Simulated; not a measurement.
## Charge state 0 of Hf_Si in SiC (F-43m)

Aim: the structure, spin and electronic states of Hf_Si in SiC (F-43m) with charge 0. The model is a cell of 54 host atoms with 1 Si taken out and 1 Hf put in.

Method: plane-wave PAW DFT, r2SCAN; relaxation and single points of a defect supercell.

### 1. The structure

The cell holds 54 atoms: 26 Si, 27 C and 1 Hf. Its edges and angles: a = 9.242 Å, b = 9.242 Å, c = 9.242 Å, α = 60.0°, β = 60.0°, γ = 60.0°. It derives from SiC (space group F-43m). Nearest the centre at fractional (0.333, 0.667, 0.667): Hf35 at 0.00 Å, C30 at 1.89 Å, C34 at 1.89 Å, C36 at 1.89 Å, C18 at 1.89 Å, Si25 at 3.08 Å, Si23 at 3.08 Å, Si13 at 3.08 Å.

Coordinates:

```xyz
54
Lattice="0.0000 6.5349 6.5349 6.5349 0.0000 6.5349 6.5349 6.5349 0.0000" Properties=species:S:1:pos:R:3 pbc="T T T"
Si    0.0000    0.0000    0.0000
C     1.0891    1.0891    1.0891
Si    2.1783    2.1783    0.0000
C     3.2674    3.2674    1.0891
Si    4.3566    4.3566    0.0000
C     5.4457    5.4457    1.0891
Si    2.1783    0.0000    2.1783
C     3.2674    1.0891    3.2674
Si    4.3566    2.1783    2.1783
C     5.4457    3.2674    3.2674
Si    6.5349    4.3566    2.1783
C     7.6240    5.4457    3.2674
Si    4.3566    0.0000    4.3566
C     5.4457    1.0891    5.4457
Si    6.5349    2.1783    4.3566
C     7.6240    3.2674    5.4457
Si    8.7132    4.3566    4.3566
C     9.8023    5.4457    5.4457
Si    0.0000    2.1783    2.1783
C     1.0891    3.2674    3.2674
Si    2.1783    4.3566    2.1783
C     3.2674    5.4457    3.2674
Si    4.3566    6.5349    2.1783
C     5.4457    7.6240    3.2674
Si    2.1783    2.1783    4.3566
C     3.2674    3.2674    5.4457
Si    4.3566    4.3566    4.3566
C     5.4457    5.4457    5.4457
Si    6.5349    6.5349    4.3566
C     7.6240    7.6240    5.4457
Si    4.3566    2.1783    6.5349
C     5.4457    3.2674    7.6240
Si    6.5349    4.3566    6.5349
C     7.6240    5.4457    7.6240
Hf    8.7132    6.5349    6.5349
C     9.8023    7.6240    7.6240
Si    0.0000    4.3566    4.3566
C     1.0891    5.4457    5.4457
Si    2.1783    6.5349    4.3566
C     3.2674    7.6240    5.4457
Si    4.3566    8.7132    4.3566
C     5.4457    9.8023    5.4457
Si    2.1783    4.3566    6.5349
C     3.2674    5.4457    7.6240
Si    4.3566    6.5349    6.5349
C     5.4457    7.6240    7.6240
Si    6.5349    8.7132    6.5349
C     7.6240    9.8023    7.6240
Si    4.3566    4.3566    8.7132
C     5.4457    5.4457    9.8023
Si    6.5349    6.5349    8.7132
C     7.6240    7.6240    9.8023
Si    8.7132    8.7132    8.7132
C     9.8023    9.8023    9.8023
```

Known beforehand: the electronic dielectric constant, 7.06, and the static one, 10.43, computed on the host (DFPT, PBEsol, on the r2SCAN cell), and a cell off the functional's own equilibrium shifts the ionic part.

The cell's shortest repeat is 9.2 Å.

### 2. Relaxation, r2SCAN

Random displacements of about 0.05 Å break the site symmetry at the start, so that the relaxation can reach a distorted minimum if there is one. Forces are taken on a 2×2×2 shifted mesh.

q0.relax/input.yaml reads:

```yaml
crystal:
  lattice:
    - [0.0, 2.17829624, 2.17829624]
    - [2.17829624, 0.0, 2.17829624]
    - [2.17829624, 2.17829624, 0.0]
  atoms:
    - { symbol: Si, position: [0.0, 0.0, 0.0] }
    - { symbol: C, position: [0.25, 0.25, 0.25] }
  supercell: [3, 3, 3]
  defects: [{ substitution: { at: 34, symbol: Hf } }]
basis:
  ecutwfc: 500
  xc_grid: 2
hamiltonian:
  xc: r2scan
  pseudopotentials: { kind: paw, paw: { folder: soft_1 } }
kpoints:
  mp_grid: { grid: [2, 2, 2], shift: [0.5, 0.5, 0.5] }
scf:
  occupations: { method: fixed }
  max_iter: 80
output:
  forces: true
  charged_corrections: { epsilon: 7.06, static_epsilon: 10.43 }
relax:
  f_tol: 0.02
  max_steps: 80
  random_displacement: { amplitude: 0.05, seed: 7261 }
checkpoint:
  write: "../q0.relax.run"
  compress: false
  write_wavefunctions: true
  write_every: 100000
```

Command:

```bash
> dft run input.yaml --threads 4 --pin off --max-ram 7536MiB --backend cpu --events-out ev --progress --plain --runs-dir out
```

Numbers of over 12 decimals in the logs are rounded to 6 here.

The log of the run:

```text
[... repeated set-up lines and file paths are left out, and long positions are rounded to six places ...]
Engine: dft, aarch64-unknown-linux-gnu
Pseudopotentials: kind: paw
Pseudopotential: Si, paw, valence charge 4, recommended cutoff 500 eV (meta_gga), soft_1/Si.paw
Pseudopotential: C, paw, valence charge 4, recommended cutoff 500 eV (meta_gga), soft_1/C.paw
Pseudopotential: Hf, paw, valence charge 26, recommended cutoff 500 eV (meta_gga), soft_1/Hf.paw
Functional definition: r2SCAN
  parameter k0 = 0.174
  parameter k1 = 0.065
  parameter a1 = 4.9479
  exchange = r2scan_x(k0 = k0, k1 = k1, a1 = a1)
  correlation = r2scan_c
Crystal: 54 atoms, lattice volume = 558.142 Å³
Basis set: ecut = 500 eV, 14163 PW (Γ), exchange–correlation on 144×144×144 points (8 copies of the dense FFT grid, shifted against one another)
Bands: 173, of which v1, the nominal top of the filled ones, is band 119 counted from 1 (118 counted from 0)
Symmetry: 1 space group operations
k-points: 4 of 8 (time reversal used)
Non-local potential: Si, projectors of the file, l = 0: 2, l = 1: 2, l = 2: 1
Non-local potential: C, projectors of the file, l = 0: 2, l = 1: 2, l = 2: 1
Non-local potential: Hf, projectors of the file, l = 0: 3, l = 1: 2, l = 2: 2, l = 3: 3
PAW form: soft (Blöchl's): semilocal exchange-correlation on the pseudo side does not see the compensation charge
PAW frozen core: Si, regenerated for the run's functional (the file was generated under x = pbe(κ = 0.804, μ = 0.219515), c = pbe(β = 0.066725))
PAW frozen core: C, regenerated for the run's functional (the file was generated under x = pbe(κ = 0.804, μ = 0.219515), c = pbe(β = 0.066725))
PAW frozen core: Hf, regenerated for the run's functional (the file was generated under x = pbe(κ = 0.804, μ = 0.219515), c = pbe(β = 0.066725))
PAW one-centre angular grid: Si, 302 points (default); XC on 160 Gauss nodes
PAW one-centre angular grid: C, 302 points (default); XC on 219 of its mesh's 2255 points in the sphere
PAW one-centre angular grid: Hf, 974 points (default); XC on 224 Gauss nodes
Initial density: superposition of atomic densities (chi_scale 0.1, normalization cell, long waves kept (reshape's long-wave potential 0.28 eV rms))
Initial wavefunctions: pseudopotential atomic-orbital guess
Functional: x = r2scan, c = r2scan; τ floored in thin density (d = 2e-4 eV/Å³)
SCF iter   1: F=—  HF=-39195.228764 eV  |F-HF|=—  |Δ(HF+E_count)|=         —  Δρ=1.39e-1  dr2=1.64e2  dr2_τ=1.53e1  ethr=3.10e-3  ⟨swp⟩=4.0  Hψ=2341  notcnv=0  defer=208
preconditioner: auto → Resta (q_TF=auto, 2.367 Å⁻¹)  ε∞=3.9  [insulator: Δε(μ)=1.485 eV  Ē_g=14.056 eV  n_scr=136 (ndim 8)  ℏωp=23.8 eV  f_vac=0.000  ε∞_Penn≈3.9]
SCF iter   2: F=—  HF=-39153.992581 eV  |F-HF|=—  |Δ(HF+E_count)|=    4.12e1  Δρ=5.25e-2  dr2=1.72e1  dr2_τ=1.64e0  ethr=3.10e-3  ⟨swp⟩=4.2  Hψ=1510  notcnv=0  defer=199
SCF iter   3: F=—  HF=-39153.915229 eV  |F-HF|=—  |Δ(HF+E_count)|=   7.74e-2  Δρ=2.12e-2  dr2=1.81e0  dr2_τ=1.31e-1  ethr=3.10e-3  ⟨swp⟩=3.2  Hψ=1152  notcnv=0  defer=204
SCF iter   4: F=—  HF=-39153.667293 eV  |F-HF|=—  |Δ(HF+E_count)|=   2.48e-1  Δρ=1.14e-2  dr2=4.98e-1  dr2_τ=2.64e-2  ethr=7.60e-4  ⟨swp⟩=5.0  Hψ=1264  notcnv=0  defer=205
SCF iter   5: F=—  HF=-39153.704275 eV  |F-HF|=—  |Δ(HF+E_count)|=   3.70e-2  Δρ=3.00e-3  dr2=4.11e-2  dr2_τ=3.03e-3  ethr=2.09e-4  ⟨swp⟩=2.0  Hψ=860  notcnv=0  defer=208
SCF iter   6: F=—  HF=-39153.708403 eV  |F-HF|=—  |Δ(HF+E_count)|=   4.13e-3  Δρ=6.11e-4  dr2=1.66e-3  dr2_τ=2.11e-4  ethr=1.73e-5  ⟨swp⟩=2.8  Hψ=885  notcnv=0  defer=208
SCF iter   7: F=—  HF=-39153.708990 eV  |F-HF|=—  |Δ(HF+E_count)|=   5.87e-4  Δρ=1.86e-4  dr2=1.35e-4  dr2_τ=1.01e-5  ethr=6.99e-7  ⟨swp⟩=2.0  Hψ=1176  notcnv=0  defer=208
SCF iter   8: F=—  HF=-39153.709099 eV  |F-HF|=—  |Δ(HF+E_count)|=   1.09e-4  Δρ=3.55e-5  dr2=1.01e-5  dr2_τ=2.90e-6  ethr=5.68e-8  ⟨swp⟩=2.0  Hψ=976  notcnv=0  defer=208
SCF iter   9: F=-39153.709100 eV  HF=-39153.709100 eV  |F-HF|=5.65e-8  |Δ(HF+E_count)|=   7.61e-7  Δρ=8.87e-6  dr2=4.72e-7  dr2_τ=9.06e-8  ethr=4.20e-9  ⟨swp⟩=4.0  Hψ=2012  notcnv=0
SCF 1 converged in 9 iterations: F = -39153.709100 eV  dr2 = 4.72e-7
  greatest PAW one-centre occupation: 0.998 electrons in one spin orbital (limit 2), on the Hf atom at site 34 (counted from 0), in its partial waves of l = 0
relax step   1: F+E_penalty+E_count = -39153.70910002 eV  Δ(F+E_penalty+E_count) = +0.000e0 eV  max|allowed force component| = 6.861e0 eV/Å  Δτ_max = 0.0000 Å  (9 SCF iters, dr2 threshold 1.00e-5 eV, accepted)
[... the SCF cycles and remarks between the steps are left out from here to the last step ...]
relax step   2: F+E_penalty+E_count = -39158.02700897 eV  Δ(F+E_penalty+E_count) = -4.318e0 eV  max|allowed force component| = 1.696e0 eV/Å  Δτ_max = 0.1853 Å  (7 SCF iters, dr2 threshold 1.00e-4 eV, accepted)
relax step   3: F+E_penalty+E_count = -39158.67437968 eV  Δ(F+E_penalty+E_count) = -6.474e-1 eV  max|allowed force component| = 1.459e-1 eV/Å  Δτ_max = 0.0663 Å  (6 SCF iters, dr2 threshold 1.00e-4 eV, accepted)
relax step   4: F+E_penalty+E_count = -39158.68088410 eV  Δ(F+E_penalty+E_count) = -6.504e-3 eV  max|allowed force component| = 8.570e-3 eV/Å  Δτ_max = 0.0054 Å  (6 SCF iters, dr2 threshold 1.33e-6 eV, accepted)
iter 1 solved again at ethr=3.00e-11 eV; its pass at ethr=3.10e-3 eV (dr2=7.15e-8 eV) is discarded
SCF iter   1: F=—  HF=-39158.680884 eV  |F-HF|=—  |Δ(HF+E_count)|=         —  Δρ=3.69e-6  dr2=7.15e-8  dr2_τ=4.19e-9  ethr=3.00e-11  ⟨swp⟩=1.0  Hψ=1624  notcnv=0  defer=207
SCF iter   2: F=-39158.680884 eV  HF=-39158.680884 eV  |F-HF|=9.74e-9  |Δ(HF+E_count)|=   1.46e-8  Δρ=2.36e-6  dr2=2.92e-8  dr2_τ=8.87e-10  ethr=3.00e-11  ⟨swp⟩=4.0  Hψ=1986  notcnv=0
SCF 5 converged in 2 iterations: F = -39158.680884 eV  dr2 = 2.92e-8
relax step   5: F+E_penalty+E_count = -39158.68088412 eV  Δ(F+E_penalty+E_count) = -1.709e-8 eV  max|allowed force component| = 8.510e-3 eV/Å  Δτ_max = 0.0000 Å  (2 SCF iters, accepted)
NSCF: frozen V_eff on 4 k-points
the band table was solved once a step of the walk had ended and its energy, with any forces and stress, was formed, with the checks that follow a solve (3943 applications of the Hamiltonian). They found nothing against the state; [...]
iter 1 solved again at ethr=1.23e-11 eV; its pass at ethr=3.10e-3 eV (dr2=2.92e-8 eV) is discarded
SCF iter   1: F=—  HF=-39158.680884 eV  |F-HF|=—  |Δ(HF+E_count)|=         —  Δρ=2.36e-6  dr2=2.92e-8  dr2_τ=8.87e-10  ethr=1.23e-11  ⟨swp⟩=1.0  Hψ=1920  notcnv=0
SCF iter   2: F=-39158.680884 eV  HF=-39158.680884 eV  |F-HF|=5.10e-9  |Δ(HF+E_count)|=   8.74e-9  Δρ=1.46e-6  dr2=1.17e-8  dr2_τ=2.31e-10  ethr=1.23e-11  ⟨swp⟩=4.0  Hψ=1664  notcnv=0
SCF 6 converged in 2 iterations: F = -39158.680884 eV  dr2 = 1.17e-8
NSCF: frozen V_eff on 4 k-points
the band table was solved once a step of the walk had ended and its energy, with any forces and stress, was formed, with the checks that follow a solve (2530 applications of the Hamiltonian). They found nothing against the state; [...]
SCF converged after 2 iterations
Free energy (F): -39158.680884 eV
Harris-Foulkes:  -39158.680884 eV  (|F-HF|=5.10e-9)
Internal energy: -39158.680884 eV  (E = F + TS)
E sigma→0 (E₀):  -39158.680884 eV
Fermi energy:    9.700195 eV
--- Per-component energies (eV) ---
  E_band       = 574.826692
  E_kinetic    = 4003.917003
  E_local      = -12468.307770  (includes V_loc(G=0)·N_el)
  E_nonlocal   = 1226.562273
  E_hartree    = 5698.999743
  E_xc         = -2945.835433
  E_vxc        = -3421.327431  (∫ρ·V_xc dr)
  E_paw        = -23944.901912  (= ΣΔE_a)
  E_vpaw       = -324.327980  (= ΣTr[D̂ρ^β])
  E_aug_tail   = 0.000463  (compensation charges beyond the density's cutoff)
  E_vtau       = 160.311609  (kinetic-family band-sum trace: ∫τ·v_τ [+ j·A + Jᵃ·Aᵃ] dr)
  E_ewald      = -10726.780650
  E_core_change = -2.334601  (= ΣΔE_core)
  E_smearing   = -0.000000  (= −TS)
  E_closure    = -0.000000  (closes the sum)
  Σ components = -39158.680884   (vs F -39158.680884, Δ=0.00e0)
--- Forces (eV/Å), atoms counted from 1 ---
  atom   1  Si    -0.00192455     0.00050674     0.00154262
  atom   2  C     -0.00058009    -0.00047290    -0.00194028
  [... 2 atoms left out ...]
  atom   5  Si    -0.00124657    -0.00131536     0.00123645
  [... 7 atoms left out ...]
  atom  13  Si    -0.00093770     0.00364047    -0.00194165
  [... 4 atoms left out ...]
  atom  18  C     -0.00240046    -0.00055764     0.00028246
  [... 4 atoms left out ...]
  atom  23  Si    -0.00100828     0.00124289    -0.00422322
  [... 6 atoms left out ...]
  atom  30  C     -0.00275206     0.00129849    -0.00083332
  atom  31  Si     0.00014813    -0.00152692     0.00216281
  [... 2 atoms left out ...]
  atom  34  C      0.00025014     0.00105913    -0.00035568
  atom  35  Hf     0.00634536     0.00849759     0.00389110
  atom  36  C      0.00762614     0.00404407     0.00251810
  [... 16 atoms left out ...]
  atom  53  Si    -0.00000782    -0.00047396    -0.00190763
  [... 1 atom left out ...]
  max |Σ_I F_I| component: 3.37e-3 eV/Å
--- Band table (eV) ---
  k-point 0: bands = ["-52.0372", "-20.3060", "-20.3057", "-20.3056", [... 165 left out ...] "18.4555", "18.6621", "18.6626", "18.7800"]
  k-point 1: bands = ["-52.0372", "-20.3060", "-20.3057", "-20.3056", [... 165 left out ...] "18.4898", "18.4964", "18.5447", "18.6155"]
  [... further k-points left out ...]
--- Relaxed structure (5 steps of the walk, 5 accepted, 0 SCFs on fresh bases) ---
  F+E_penalty+E_count = -39158.68088412 eV   max|allowed force component| = 8.510e-3 eV/Å
  atoms:
    - { symbol: Si, position: [-0.000756, -0.000582, 0.001023] }
    - { symbol: C, position: [0.082659, 0.082743, 0.084378] }
    [... 2 atoms left out ...]
    - { symbol: Si, position: [-0.004303, 0.001718, 0.668330] }
    [... 7 atoms left out ...]
    - { symbol: Si, position: [-0.004320, 0.666713, 0.003329] }
    [... 4 atoms left out ...]
    - { symbol: C, position: [0.058096, 0.757598, 0.759221] }
    [... 4 atoms left out ...]
    - { symbol: Si, position: [0.333237, 0.001715, 0.668318] }
    [... 6 atoms left out ...]
    - { symbol: C, position: [0.424034, 0.391710, 0.759181] }
    - { symbol: Si, position: [0.333212, 0.666735, 0.003277] }
    [... 2 atoms left out ...]
    - { symbol: C, position: [0.424056, 0.757599, 0.393217] }
    - { symbol: Hf, position: [0.332563, 0.666170, 0.667673] }
    - { symbol: C, position: [0.424097, 0.757602, 0.759164] }
    [... 16 atoms left out ...]
    - { symbol: Si, position: [0.668182, 0.666738, 0.668345] }
    [... 1 atom left out ...]
```

It took 2.5 min on 4 threads of Arm Neoverse V1, shared host; peak memory 3 GiB.

Step by step:

```tsv
step	energy less that of the first step (eV)	largest force component (eV/Å)
1	0.0000	6.8607
2	-4.3179	1.6958
3	-4.9653	0.1459
4	-4.9718	0.0086
5	-4.9718	0.0085
```

The atoms that moved most (Å, from the sites as typed, ahead of the random displacement, the mean shift of all atoms taken out):

```tsv
atom	dx	dy	dz	length
C34	-0.107	-0.107	0.107	0.185
C18	0.107	-0.107	-0.107	0.185
C36	0.106	0.107	0.107	0.185
C30	-0.106	0.106	-0.106	0.184
Si13	0.019	-0.008	-0.019	0.028
Si33	-0.019	-0.019	0.008	0.028
Si23	0.019	0.008	0.019	0.028
Si5	0.019	-0.019	-0.008	0.028
```

The largest force component ends at 0.0085 eV/Å, within the tolerance of 0.02 eV/Å. The energy fell by 4.97 eV, counted from the randomly displaced start.

Neighbours of Hf35 at the end:

```tsv
atom	distance (Å)
C36	2.071
C34	2.071
C30	2.071
C18	2.071
Si21	3.107
Si23	3.107
Si5	3.107
Si31	3.107
Si51	3.107
Si17	3.107
Si53	3.107
Si33	3.108
Si47	3.108
Si13	3.108
Si25	3.108
Si29	3.108
```

[end of part 1 of 2]

[Logs are printed without paths, hosts, clocks, repeated set-up lines and the standing remarks that a program may print on its own settings, such as how far it seeks lower states.]

[Hosts, paths, dates, database ids (printed as entryN), source tags and the programs' standing remarks are cut or masked in the printed files.]

[A defect's name tells the site on which it was built; relaxed atoms can leave that site.]

[For some hosts the program warned that the k-mesh of the response run may be too coarse for force constants and the static dielectric constant; such warnings are not shown here.]
